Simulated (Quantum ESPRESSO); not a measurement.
**CrB2: orders under volume**

Aim: follow moments and order energies of CrB2 with volume.

Calculated with Quantum ESPRESSO 7.5; PBE; plane waves with GBRV 1.5 PBE potentials, no spin-orbit coupling.

Report form: the programs' logs are mostly left out.

## (1) Starting point

The structure is hexagonal, space group P6/mmm (No. 191). The conventional cell has a = 2.970 Å, b = 2.970 Å, c = 3.070 Å, α = 90.00°, β = 90.00°, γ = 120.00°. Nearest to Cr lie 12 B at 2.30 Å. Nearest to B lie 3 B at 1.71 Å and 6 Cr at 2.30 Å. Farther neighbours are not listed.

The cell comes from the Crystallography Open Database.

## (2) Volume 0.92, ferro +

All lengths scale alike; the factor is that of the volume. Atoms keep their fractional places. Seeded atoms are those given a starting moment.

The input, pw.in:

```
&CONTROL
  calculation = 'scf'
  prefix = 'pwscf'
  outdir = './tmp'
  pseudo_dir = './pseudo'
  disk_io = 'nowf'
  tprnfor = .true.
  tstress = .true.
/
&SYSTEM
  ibrav = 0
  nat = 3
  ntyp = 2
  ecutwfc = 40
  ecutrho = 280
  nbnd = 18
  occupations = 'smearing'
  smearing = 'fd'
  degauss = 0.00367493
  nspin = 2
  starting_magnetization(1) = 0.1786
  starting_magnetization(2) = 0
/
&ELECTRONS
  conv_thr = 6d-09
  electron_maxstep = 150
  mixing_beta = 0.3
/
ATOMIC_SPECIES
Cr     51.9961 cr_pbe_v1.5.uspp.F.UPF
B      10.8100 b_pbe_v1.4.uspp.F.UPF
CELL_PARAMETERS angstrom
   2.8885888139    0.0000000000    0.0000000000
  -1.4442944069    2.5015912939    0.0000000000
   0.0000000000    0.0000000000    2.9858476965
ATOMIC_POSITIONS crystal
Cr      0.0000000000    0.0000000000    0.0000000000
B       0.3333333333    0.6666666667    0.5000000000
B       0.6666666667    0.3333333333    0.5000000000
K_POINTS automatic
10 10 10 0 0 0
```

Started as:

```console
> OMP_NUM_THREADS=1 mpirun -n 2 pw.x -nk 2 -in pw.in > pw.out
```

The job ended after 19 s (2 MPI ranks of Intel Xeon Platinum 8375C at 2.90GHz (Ice Lake), shared host; peak memory 0.19 GiB; 38 s of CPU time).

Spin moment in the atom's sphere by atom:

| atom | spin moment in the atom's sphere (μB) |
| --- | --- |
| Cr1 | 0.778 |
| B2 | -0.002 |
| B3 | -0.002 |

Read from the output:

```
smearing term TS       : 0.01690 eV
pressure               : 18.86 GPa
magnetization          : 0.85 μB
absolute magnetization : 0.872 μB
final state            : ferromagnetic
```

## (3) Volume 0.92, antiferro q=(0,1/2,0) +-

The wavevector q is in fractions of the reciprocal vectors of the crystal's primitive cell, as the cells of these inputs are built from it; moments change sign between cells as cos(2π q·R).

The input, pw.in:

```
&CONTROL
  calculation = 'scf'
  prefix = 'pwscf'
  outdir = './tmp'
  pseudo_dir = './pseudo'
  disk_io = 'nowf'
  tprnfor = .true.
  tstress = .true.
/
&SYSTEM
  ibrav = 0
  nat = 6
  ntyp = 3
  ecutwfc = 40
  ecutrho = 280
  nbnd = 29
  occupations = 'smearing'
  smearing = 'fd'
  degauss = 0.00367493
  nspin = 2
  starting_magnetization(1) = 0.1786
  starting_magnetization(2) = -0.1786
  starting_magnetization(3) = 0
/
&ELECTRONS
  conv_thr = 1.2d-08
  electron_maxstep = 150
  mixing_beta = 0.3
/
ATOMIC_SPECIES
Cr1    51.9961 cr_pbe_v1.5.uspp.F.UPF
Cr2    51.9961 cr_pbe_v1.5.uspp.F.UPF
B      10.8100 b_pbe_v1.4.uspp.F.UPF
CELL_PARAMETERS angstrom
   2.8885888139    0.0000000000    0.0000000000
  -2.8885888139    5.0031825877    0.0000000000
   0.0000000000    0.0000000000    2.9858476965
ATOMIC_POSITIONS crystal
Cr1     0.0000000000    0.0000000000    0.0000000000
Cr2     0.0000000000    0.5000000000    0.0000000000
B       0.3333333333    0.3333333334    0.5000000000
B       0.3333333333    0.8333333333    0.5000000000
B       0.6666666667    0.1666666666    0.5000000000
B       0.6666666667    0.6666666666    0.5000000000
K_POINTS automatic
10 5 10 0 0 0
```

It took 81 s on 2 MPI ranks; peak memory 0.34 GiB.

Spin moment in the atom's sphere by atom:

| atom | spin moment in the atom's sphere (μB) |
| --- | --- |
| Cr1 | 0.982 |
| Cr2 | -0.982 |
| B3 | 0.005 |
| B4 | -0.005 |
| B5 | -0.005 |
| B6 | 0.005 |

Read from the output:

| Quantity | Value |
| --- | --- |
| smearing term TS | 0.02418 eV |
| pressure | 19.86 GPa |
| magnetization | 0 μB |
| absolute magnetization | 2.287 μB |
| final state | antiferromagnetic |

## (4) Volume 0.92, no spin polarisation

The input, pw.in:

```
&CONTROL
  calculation = 'scf'
  prefix = 'pwscf'
  outdir = './tmp'
  pseudo_dir = './pseudo'
  disk_io = 'nowf'
  tprnfor = .true.
  tstress = .true.
/
&SYSTEM
  ibrav = 0
  nat = 3
  ntyp = 2
  ecutwfc = 40
  ecutrho = 280
  nbnd = 17
  occupations = 'smearing'
  smearing = 'fd'
  degauss = 0.00367493
/
&ELECTRONS
  conv_thr = 6d-09
  electron_maxstep = 150
  mixing_beta = 0.3
/
ATOMIC_SPECIES
Cr     51.9961 cr_pbe_v1.5.uspp.F.UPF
B      10.8100 b_pbe_v1.4.uspp.F.UPF
CELL_PARAMETERS angstrom
   2.8885888139    0.0000000000    0.0000000000
  -1.4442944069    2.5015912939    0.0000000000
   0.0000000000    0.0000000000    2.9858476965
ATOMIC_POSITIONS crystal
Cr      0.0000000000    0.0000000000    0.0000000000
B       0.3333333333    0.6666666667    0.5000000000
B       0.6666666667    0.3333333333    0.5000000000
K_POINTS automatic
10 10 10 0 0 0
```

It took 7.3 s on 2 MPI ranks; peak memory 0.17 GiB; 14 s of CPU time.

Numbers from this step:

- smearing term TS: 0.02049 eV
- pressure: 16.24 GPa
- final state: non-magnetic (no spin polarisation)

## (5) Volume 1.08, ferro +

pw.in: that of step 4 with these lines changed.

```diff
@@ -15,3 +15,3 @@
   ecutrho = 280
-  nbnd = 17
+  nbnd = 18
   occupations = 'smearing'
@@ -19,2 +19,5 @@
   degauss = 0.00367493
+  nspin = 2
+  starting_magnetization(1) = 0.1786
+  starting_magnetization(2) = 0
 /
@@ -29,5 +32,5 @@
 CELL_PARAMETERS angstrom
-   2.8885888139    0.0000000000    0.0000000000
-  -1.4442944069    2.5015912939    0.0000000000
-   0.0000000000    0.0000000000    2.9858476965
+   3.0471771370    0.0000000000    0.0000000000
+  -1.5235885685    2.6389328104    0.0000000000
+   0.0000000000    0.0000000000    3.1497756938
 ATOMIC_POSITIONS crystal
```

Wall time 15 s (2 MPI ranks); peak memory 0.2 GiB.

Read from the output:

```yaml
smearing_term_ts: 0.01735 eV
pressure: -18.10 GPa
magnetization: 1.776 μB
absolute_magnetization: 1.984 μB
final_state: ferromagnetic
largest_moment: 1.729 μB
```

## (6) The series

The runs not shown differ from these in the moved quantity alone.

States, by row:

| volume | ferro + | antiferro q=(0,1/2,0) +- | no spin polarisation |
| --- | --- | --- | --- |
| 0.92 | ferromagnetic | antiferromagnetic | non-magnetic |
| 0.96 | ferromagnetic | antiferromagnetic | non-magnetic |
| 1 | ferromagnetic | antiferromagnetic | non-magnetic |
| 1.04 | ferromagnetic | antiferromagnetic | non-magnetic |
| 1.08 | ferromagnetic | antiferromagnetic | non-magnetic |

The largest site moment by volume:

| volume (factor) | ferro + (μB) | antiferro q=(0,1/2,0) +- (μB) |
| --- | --- | --- |
| 0.9200 | 0.778 | 0.982 |
| 0.9600 | 1.05 | 1.13 |
| 1.0000 | 1.23 | 1.29 |
| 1.0400 | 1.49 | 1.45 |
| 1.0800 | 1.73 | 1.62 |

The energy less that of the parallel start by volume; values in meV a seeded atom:

| volume (factor) | antiferro q=(0,1/2,0) +- | no spin polarisation |
| --- | --- | --- |
| 0.9200 | -35.8 | 35.3 |
| 0.9600 | -39.6 | 54.6 |
| 1.0000 | -41.3 | 80.0 |
| 1.0400 | -42.3 | 110 |
| 1.0800 | -36.3 | 152 |

Energy over the lowest against volume; values in meV an atom:

| volume (factor) | ferro + | antiferro q=(0,1/2,0) +- | no spin polarisation |
| --- | --- | --- | --- |
| 0.9200 | 39.8 | 27.8 | 51.5 |
| 0.9600 | 15.5 | 2.33 | 33.8 |
| 1.0000 | 13.8 | 0 | 40.4 |
| 1.0400 | 30.4 | 16.3 | 67.1 |
| 1.0800 | 59.4 | 47.3 | 110 |

## (7) Outcome

| Quantity | Value |
| --- | --- |
| moment, parallel start | 0.778 to 1.73 μB |
| states met from these starts | antiferromagnetic and ferromagnetic |

In words: The moment of the parallel start goes from 0.778 μB at 0.92 to 1.73 μB at 1.08. The net moment of the cell goes from 0.85 to 1.78 μB. The radius of the spheres follows the nearest distance, so part of the change of the site moments is the spheres'. The largest moment of the start antiferro q=(0,1/2,0) +- lies between 0.982 and 1.62 μB. The start antiferro q=(0,1/2,0) +- lies under the parallel one at every finished point, by 35.8 to 42.3 meV a seeded atom.

[Logs and program files are shortened in this print: banners, set-up blocks, solver, clock and traceback lines can be left out without a mark of their own.]

[Logs are printed without paths, hosts, clocks, repeated set-up lines and the standing remarks that a program may print on its own settings, such as how far it seeks lower states.]

[Hosts, paths, dates, database ids (printed as entryN), source tags and the programs' standing remarks are cut or masked in the printed files.]

[Where a cell is said to come from a database of computed structures, the database is the Materials Project.]
